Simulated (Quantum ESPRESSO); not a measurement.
# Bilayer T-SnO2: surface electronic structure, part 3 of 6

How far below the vacuum do the levels of bilayer T-SnO2 lie, and where along the normal do they sit?

Quantum ESPRESSO 7.5; DFT, PBEsol, plane waves, ultrasoft GBRV pseudopotentials, scalar-relativistic (the session's first sound run).

So far. Step 2 (The crystal that the slab is cut from): The run ends at a pressure of -4.94 GPa, with forces up to 0.37 eV/Å.

### 4. Self-consistent run

The self-consistent run comes first.

File scf.in:

```
&control
  calculation = 'scf'
  prefix = 'pes'
  outdir = './tmp'
  pseudo_dir = './pp'
  tprnfor = .true.
/
&system
  ibrav = 0
  nat = 6
  ntyp = 2
  ecutwfc = 40.0
  ecutrho = 200.0
  occupations = 'smearing'
  nbnd = 34
  smearing = 'fd'
  degauss = 0.00147
/
&electrons
  conv_thr = 6e-09
  mixing_beta = 0.3
  electron_maxstep = 120
  mixing_mode = 'local-TF'
/
ATOMIC_SPECIES
O 15.9990 o_pbesol_v1.2.uspp.F.UPF
Sn 118.7100 sn_pbesol_v1.4.uspp.F.UPF
CELL_PARAMETERS angstrom
 3.234186100 0.000000000 0.000000000
 -1.617093050 2.800886020 0.000000000
 0.000000000 0.000000000 21.831338350
ATOMIC_POSITIONS crystal
O 0.666666670 0.333333330 0.639743120
Sn 0.000000000 1.000000000 0.594510610
O 0.333333330 0.666666670 0.550075390
O 0.000000000 0.000000000 0.449924610
Sn 0.333333330 0.666666670 0.405489390
O 0.666666670 0.333333330 0.360256880
K_POINTS automatic
12 12 1 0 0 0
```

Command:

```sh
$ OMP_NUM_THREADS=1 mpirun -n 8 pw.x -nk 8 -in scf.in > scf.out
```

The program printed:

```text
[banner, memory and clock lines left out]
Program PWSCF v.7.5 starts

          URL

     Message from routine setup:
     using ibrav=0 with symmetry is DISCOURAGED, use correct ibrav instead

     G-vector sticks info

     bravais-lattice index     =            0
     lattice parameter (alat)  =       6.1117  a.u.
     unit-cell volume          =    1334.5578 (a.u.)^3
     number of atoms/cell      =            6
     number of atomic types    =            2
     number of electrons       =        52.00
     number of Kohn-Sham states=           34
     kinetic-energy cutoff     =      40.0000  Ry
     charge density cutoff     =     200.0000  Ry
     scf convergence threshold =      6.0E-09
     mixing beta               =       0.3000
     number of iterations used =            8  local-TF  mixing
     Exchange-correlation= SLA  PW   PSX  PSC
                           (   1   4  10   8   0   0   0)

     celldm(1)=   6.111726  celldm(2)=   0.000000  celldm(3)=   0.000000
     celldm(4)=   0.000000  celldm(5)=   0.000000  celldm(6)=   0.000000

     crystal axes: (cart. coord. in units of alat)
               a(1) = (   1.000000   0.000000   0.000000 )
               a(2) = (  -0.500000   0.866025   0.000000 )
               a(3) = (   0.000000   0.000000   6.750180 )

     reciprocal axes: (cart. coord. in units 2 pi/alat)
               b(1) = (  1.000000  0.577351 -0.000000 )
               b(2) = (  0.000000  1.154701  0.000000 )
               b(3) = (  0.000000 -0.000000  0.148144 )

     PseudoPot. # 1 for O  read from file:
     ./pp/o_pbesol_v1.2.uspp.F.UPF
     Pseudo is Ultrasoft + core correction, Zval =  6.0
     Generated by new atomic code, or converted to UPF format
     Using radial grid of  737 points,  5 beta functions with:
                l(1) =   0
                l(2) =   0
                l(3) =   1
                l(4) =   1
                l(5) =   2
     Q(r) pseudized with  8 coefficients,  rinner =    0.900   0.900   0.900
                                                       0.900   0.900

     PseudoPot. # 2 for Sn read from file:
     ./pp/sn_pbesol_v1.4.uspp.F.UPF
     Pseudo is Ultrasoft + core correction, Zval = 14.0
     Generated by new atomic code, or converted to UPF format
     Using radial grid of  891 points,  6 beta functions with:
                l(1) =   0
                l(2) =   0
                l(3) =   1
                l(4) =   1
                l(5) =   2
                l(6) =   2
     Q(r) pseudized with  8 coefficients,  rinner =    1.350   1.350   1.350
                                                       1.350   1.350

     atomic species   valence    mass     pseudopotential
     O                 6.00    15.99900     O ( 1.00)
     Sn               14.00   118.71000     Sn( 1.00)

     12 Sym. Ops., with inversion, found ( 6 have fractional translation)

   Cartesian axes

     site n.     atom                  positions (alat units)
         1        O      tau(   1) = (   0.5000000   0.2886750   4.3183812  )
         2        Sn     tau(   2) = (  -0.5000000   0.8660250   4.0130536  )
         3        O      tau(   3) = (  -0.0000000   0.5773500   3.7131079  )
         4        O      tau(   4) = (   0.0000000   0.0000000   3.0370721  )
         5        Sn     tau(   5) = (  -0.0000000   0.5773500   2.7371264  )
         6        O      tau(   6) = (   0.5000000   0.2886750   2.4317988  )

     number of k points=    19  Fermi-Dirac smearing, width (Ry)=  0.0015
                       cart. coord. in units 2pi/alat
        k(    1) = (   0.0000000   0.0000000   0.0000000), wk =   0.0138889
        k(    2) = (   0.0000000   0.0962251   0.0000000), wk =   0.0833333
        k(    3) = (   0.0000000   0.1924502   0.0000000), wk =   0.0833333
        k(    4) = (   0.0000000   0.2886753   0.0000000), wk =   0.0833333
        k(    5) = (   0.0000000   0.3849004   0.0000000), wk =   0.0833333
        k(    6) = (   0.0000000   0.4811254   0.0000000), wk =   0.0833333
        k(    7) = (   0.0000000  -0.5773505   0.0000000), wk =   0.0416667
        k(    8) = (   0.0833333   0.1443376   0.0000000), wk =   0.0833333
        k(    9) = (   0.0833333   0.2405627   0.0000000), wk =   0.1666667
        k(   10) = (   0.0833333   0.3367878   0.0000000), wk =   0.1666667
        k(   11) = (   0.0833333   0.4330129   0.0000000), wk =   0.1666667
        k(   12) = (   0.0833333   0.5292380   0.0000000), wk =   0.1666667
        k(   13) = (   0.1666667   0.2886753   0.0000000), wk =   0.0833333
        k(   14) = (   0.1666667   0.3849004   0.0000000), wk =   0.1666667
        k(   15) = (   0.1666667   0.4811254   0.0000000), wk =   0.1666667
        k(   16) = (   0.1666667   0.5773505   0.0000000), wk =   0.0833333
        k(   17) = (   0.2500000   0.4330129   0.0000000), wk =   0.0833333
        k(   18) = (   0.2500000   0.5292380   0.0000000), wk =   0.1666667
        k(   19) = (   0.3333333   0.5773505   0.0000000), wk =   0.0277778

     Dense  grid:    63815 G-vectors     FFT dimensions: (  27,  27, 192)

     Smooth grid:    45767 G-vectors     FFT dimensions: (  27,  27, 180)

     Check: negative core charge=   -0.000001

     Initial potential from superposition of free atoms

     starting charge      49.9999, renormalised to      52.0000

     negative rho (up, down):  3.258E-04 0.000E+00
     Starting wfcs are   34 randomized atomic wfcs

     per-process dynamical memory:    57.4 Mb

     Self-consistent Calculation

     iteration #  1     ecut=    40.00 Ry     beta= 0.30
     Davidson diagonalization with overlap
     ethr =  1.00E-02,  avg # of iterations =  7.1

     negative rho (up, down):  1.265E-03 0.000E+00

     total energy              =    -447.12585726 Ry
     estimated scf accuracy    <       1.60429980 Ry

     iteration #  2     ecut=    40.00 Ry     beta= 0.30
     Davidson diagonalization with overlap
     ethr =  3.09E-03,  avg # of iterations =  1.2

     negative rho (up, down):  1.094E-02 0.000E+00

     total energy              =    -446.73590271 Ry
     estimated scf accuracy    <       0.90272878 Ry

     iteration #  3     ecut=    40.00 Ry     beta= 0.30
     Davidson diagonalization with overlap
     ethr =  1.74E-03,  avg # of iterations =  3.4

     negative rho (up, down):  2.479E-02 0.000E+00

     total energy              =    -446.81725831 Ry
     estimated scf accuracy    <       0.13498845 Ry

     iteration #  4     ecut=    40.00 Ry     beta= 0.30
     Davidson diagonalization with overlap
     ethr =  2.60E-04,  avg # of iterations =  5.8

[...]
ethr =  1.34E-06,  avg # of iterations =  7.6

     negative rho (up, down):  7.333E-03 0.000E+00

     total energy              =    -446.82366818 Ry
     estimated scf accuracy    <       0.00039054 Ry

     iteration # 11     ecut=    40.00 Ry     beta= 0.30
     Davidson diagonalization with overlap
     ethr =  7.51E-07,  avg # of iterations =  8.7

     negative rho (up, down):  3.900E-03 0.000E+00

     total energy              =    -446.82363497 Ry
     estimated scf accuracy    <       0.00012815 Ry

     iteration # 12     ecut=    40.00 Ry     beta= 0.30
     Davidson diagonalization with overlap
     ethr =  2.46E-07,  avg # of iterations =  7.2

     negative rho (up, down):  1.224E-03 0.000E+00

     total energy              =    -446.82361529 Ry
     estimated scf accuracy    <       0.00004903 Ry

     iteration # 13     ecut=    40.00 Ry     beta= 0.30
     Davidson diagonalization with overlap
     ethr =  9.43E-08,  avg # of iterations =  9.3

     negative rho (up, down):  7.753E-04 0.000E+00

     total energy              =    -446.82359919 Ry
     estimated scf accuracy    <       0.00002014 Ry

     iteration # 14     ecut=    40.00 Ry     beta= 0.30
     Davidson diagonalization with overlap
     ethr =  3.87E-08,  avg # of iterations =  6.8

     negative rho (up, down):  3.123E-04 0.000E+00

     total energy              =    -446.82359794 Ry
     estimated scf accuracy    <       0.00000307 Ry

     iteration # 15     ecut=    40.00 Ry     beta= 0.30
     Davidson diagonalization with overlap
     ethr =  5.90E-09,  avg # of iterations =  2.8

     negative rho (up, down):  2.786E-04 0.000E+00

     total energy              =    -446.82359832 Ry
     estimated scf accuracy    <       0.00000030 Ry

     iteration # 16     ecut=    40.00 Ry     beta= 0.30
     Davidson diagonalization with overlap
     ethr =  5.83E-10,  avg # of iterations =  2.2

     negative rho (up, down):  2.690E-04 0.000E+00

     total energy              =    -446.82359849 Ry
     estimated scf accuracy    <       0.00000006 Ry

     iteration # 17     ecut=    40.00 Ry     beta= 0.30
     Davidson diagonalization with overlap
     ethr =  1.06E-10,  avg # of iterations =  2.9

     negative rho (up, down):  2.480E-04 0.000E+00

     total energy              =    -446.82359854 Ry
     estimated scf accuracy    <       0.00000003 Ry

     iteration # 18     ecut=    40.00 Ry     beta= 0.30
     Davidson diagonalization with overlap
     ethr =  5.55E-11,  avg # of iterations =  2.1

     negative rho (up, down):  2.547E-04 0.000E+00

     total energy              =    -446.82359855 Ry
     estimated scf accuracy    <       0.00000001 Ry

     iteration # 19     ecut=    40.00 Ry     beta= 0.30
     Davidson diagonalization with overlap
     ethr =  2.15E-11,  avg # of iterations =  2.0

     negative rho (up, down):  2.569E-04 0.000E+00

     End of self-consistent calculation

          k = 0.0000 0.0000 0.0000 (  5711 PWs)   bands (ev):

   -21.9486 -21.9440 -21.6836 -21.6836 -21.6824 -21.6824 -21.4808 -21.4808
   -21.4803 -21.4803 -19.9805 -19.7464 -18.1706 -17.9211  -5.7711  -5.4221
    -3.4575  -3.4575  -3.2808  -3.2808  -3.2583  -2.9288  -2.9288  -2.8620
    -2.8620  -2.2183   0.1889   1.2721   3.6375   3.8545   5.7768   6.0356
     6.7156   7.7567

          k = 0.0000 0.0962 0.0000 (  5687 PWs)   bands (ev):

   -21.9188 -21.9134 -21.7409 -21.7395 -21.6687 -21.6674 -21.4955 -21.4949
   -21.4810 -21.4805 -19.9330 -19.7033 -18.0580 -17.8159  -5.8467  -5.6718
    -3.9328  -3.6884  -3.6636  -3.4958  -3.2968  -3.0489  -2.8354  -2.7380
    -2.6426  -2.0887   0.5992   1.5012   3.8962   4.0800   5.9047   6.1559
     6.8206   7.8440

          k = 0.0000 0.1925 0.0000 (  5673 PWs)   bands (ev):

   -21.9463 -21.9407 -21.7929 -21.7855 -21.6319 -21.6303 -21.5212 -21.5198
   -21.4772 -21.4765 -19.7847 -19.5674 -17.7721 -17.5506  -6.3242  -6.1666
    -4.7619  -4.2867  -4.0735  -3.8987  -3.5790  -3.0990  -2.7191  -2.5811
    -2.4557  -1.9789   1.4895   2.0725   4.4691   4.6402   6.2734   6.5109
     7.0326   7.8077

          k = 0.0000 0.2887 0.0000 (  5691 PWs)   bands (ev):

   -22.1465 -22.1380 -21.6970 -21.6886 -21.5979 -21.5957 -21.5393 -21.5369
   -21.4547 -21.4541 -19.5326 -19.3377 -17.4239 -17.2346  -7.1428  -6.8291
    -5.4346  -4.9617  -4.5193  -4.3340  -3.7751  -3.0389  -2.6501  -2.4718
    -2.3630  -1.9791   2.4067   2.7147   4.8338   5.2833   6.7540   7.0322
     7.2528   7.8074

          k = 0.0000 0.3849 0.0000 (  5696 PWs)   bands (ev):

[...]
8.0643   8.2497

          k = 0.0000 0.4811 0.0000 (  5730 PWs)   bands (ev):

[...]
9.0832   9.1391

          k = 0.0000-0.5774 0.0000 (  5724 PWs)   bands (ev):

[...]
9.3724   9.9543

          k = 0.0833 0.1443 0.0000 (  5676 PWs)   bands (ev):

[...]
6.9828   7.9309

          k = 0.0833 0.2406 0.0000 (  5682 PWs)   bands (ev):

[...]
7.0508   7.7643

          k = 0.0833 0.3368 0.0000 (  5698 PWs)   bands (ev):

[...]
7.6595   7.9558

          k = 0.0833 0.4330 0.0000 (  5710 PWs)   bands (ev):

[...]
8.6356   8.7311

          k = 0.0833 0.5292 0.0000 (  5704 PWs)   bands (ev):

[...]
9.3515   9.7484

          k = 0.1667 0.2887 0.0000 (  5678 PWs)   bands (ev):

[...]
7.4735   7.8272

          k = 0.1667 0.3849 0.0000 (  5703 PWs)   bands (ev):

[...]
8.3513   8.5166

          k = 0.1667 0.4811 0.0000 (  5710 PWs)   bands (ev):

[...]
9.2656   9.4646

          k = 0.1667 0.5774 0.0000 (  5720 PWs)   bands (ev):

[...]
9.3387   9.6115

          k = 0.2500 0.4330 0.0000 (  5722 PWs)   bands (ev):

[...]
9.1890   9.3310

          k = 0.2500 0.5292 0.0000 (  5726 PWs)   bands (ev):

   -22.2714 -22.2689 -21.9535 -21.9531 -21.5497 -21.5495 -21.4919 -21.4911
   -21.4449 -21.4428 -18.0256 -17.9736 -17.2024 -17.1610  -8.6387  -8.5052
    -6.1313  -5.8359  -5.6516  -5.4545  -4.5548  -4.1900  -2.5208  -2.2930
    -2.1171  -2.0339   4.0472   4.1044   6.9613   7.4088   7.7998   8.3130
     9.0952   9.1490

          k = 0.3333 0.5774 0.0000 (  5760 PWs)   bands (ev):

   -22.1467 -22.1467 -22.1096 -22.1081 -21.5022 -21.5022 -21.5022 -21.4997
   -21.4834 -21.4834 -17.5956 -17.5956 -17.4782 -17.4753  -8.6536  -8.6536
    -5.9759  -5.7357  -5.7357  -5.5421  -4.6685  -4.6685  -2.3015  -2.2490
    -2.2490  -2.0555   4.2168   4.2168   7.6053   7.6053   8.2787   8.5148
     8.5746   8.5746

     the Fermi energy is    -1.1404 ev

!    total energy              =    -446.82359855 Ry
     estimated scf accuracy    <          2.9E-10 Ry
     smearing contrib. (-TS)   =       0.00000000 Ry
     internal energy E=F+TS    =    -446.82359855 Ry

     The total energy is F=E-TS. E is the sum of the following terms:
     one-electron contribution =   -3189.12802484 Ry
     hartree contribution      =    1614.28730553 Ry
     xc contribution           =    -114.28706333 Ry
     ewald contribution        =    1242.30418408 Ry

     convergence has been achieved in  19 iterations

     negative rho (up, down):  2.569E-04 0.000E+00

     Forces acting on atoms (cartesian axes, Ry/au):

     atom    1 type  1   force =     0.00000000    0.00000000    0.00057124
     atom    2 type  2   force =    -0.00000000    0.00000000    0.00308942
     atom    3 type  1   force =     0.00000000   -0.00000000    0.00012440
     atom    4 type  1   force =     0.00000000    0.00000000   -0.00012440
     atom    5 type  2   force =     0.00000000   -0.00000000   -0.00308942
     atom    6 type  1   force =     0.00000000   -0.00000000   -0.00057124

     Total force =     0.004447     Total SCF correction =     0.000034

     XML data file, charge density, pseudopotentials, collected wavefunctions

                                        0.00s GPU  (     311 calls)
```

Wall time 29 s (8 MPI ranks of Arm Neoverse V2, shared host); 3.9 min of CPU time.

Numbers from this step:

| Quantity | Value |
| --- | --- |
| free energy | -6079.3448 eV |
| gap on the k-mesh | 2.106 eV |

### 5. Planar potential and vacuum level

pp.x writes the bare plus Hartree potential and average.x takes its planar mean, whose flat part in the vacuum is the vacuum level.

File pp.in:

```
&inputpp
  prefix = 'pes'
  outdir = './tmp'
  filplot = 'v.dat'
  plot_num = 11
/
```

File average.in:

```
1
v.dat
1.0
400
3
3.779
```

Command:

```sh
$ OMP_NUM_THREADS=1 pp.x -in pp.in > pp.out
$ OMP_NUM_THREADS=1 average.x < average.in > average.out
```

The program printed:

```text
[banner, memory and clock lines left out]
Program POST-PROC v.7.5 starts

          URL

     ./tmp/pes.save/

     IMPORTANT: XC functional enforced from input :
     Exchange-correlation= PBESOL
                           (   1   4  10   8   0   0   0)
     Any further DFT definition will be discarded
     Please, verify this is what you really want

     G-vector sticks info

     Check: negative core charge=   -0.000001

     negative rho (up, down):  2.569E-04 0.000E+00

     Calling punch_plot, plot_num =  11
     Writing data to file  v.dat
     Message from routine chdens:
     namelist plot not found or invalid, exiting
```

The job ended after 1.7 s (1 MPI rank).

Numbers from this step:

```yaml
ionisation_potential_upper_face: 8.168 eV
upper_vacuum_level_less_the_lowest_empty_level_kohn_sham_affinity: 6.063 eV
ionisation_potential_lower_face: 8.168 eV
```

From the valence-band maximum. Planar mean, electrostatic potential against z:

z (Å), planar mean, electrostatic potential (eV) and a bar from the least value:
```
        0        8.2 ##############################
        1        8.2 ##############################
        2        8.2 ##############################
        3        8.2 ##############################
        4        8.2 ##############################
        5        8.2 ##############################
        6        8.1 ##############################
        7        7.0 #############################
        8       -8.5 #########
        9      -15.0 #
       10       -3.9 ###############
       11        7.1 #############################
       12       -7.1 ###########
       13      -15.5 
       14       -6.4 ############
       15        7.6 #############################
       16        8.1 ##############################
       17        8.2 ##############################
       18        8.2 ##############################
       19        8.2 ##############################
       20        8.2 ##############################
       21        8.2 ##############################
```

(Part 3 of 6 ends here.)

[Logs are printed without paths, hosts, clocks, repeated set-up lines and the standing remarks that a program may print on its own settings, such as how far it seeks lower states.]

[Hosts, paths, dates, database ids (printed as entryN), source tags and the programs' standing remarks are cut or masked in the printed files.]

[Maps of the electrostatic potential energy from the unnamed code leave out the sawtooth potential of an applied field or a dipole correction, so their vacuum need not be flat; work functions include it.]
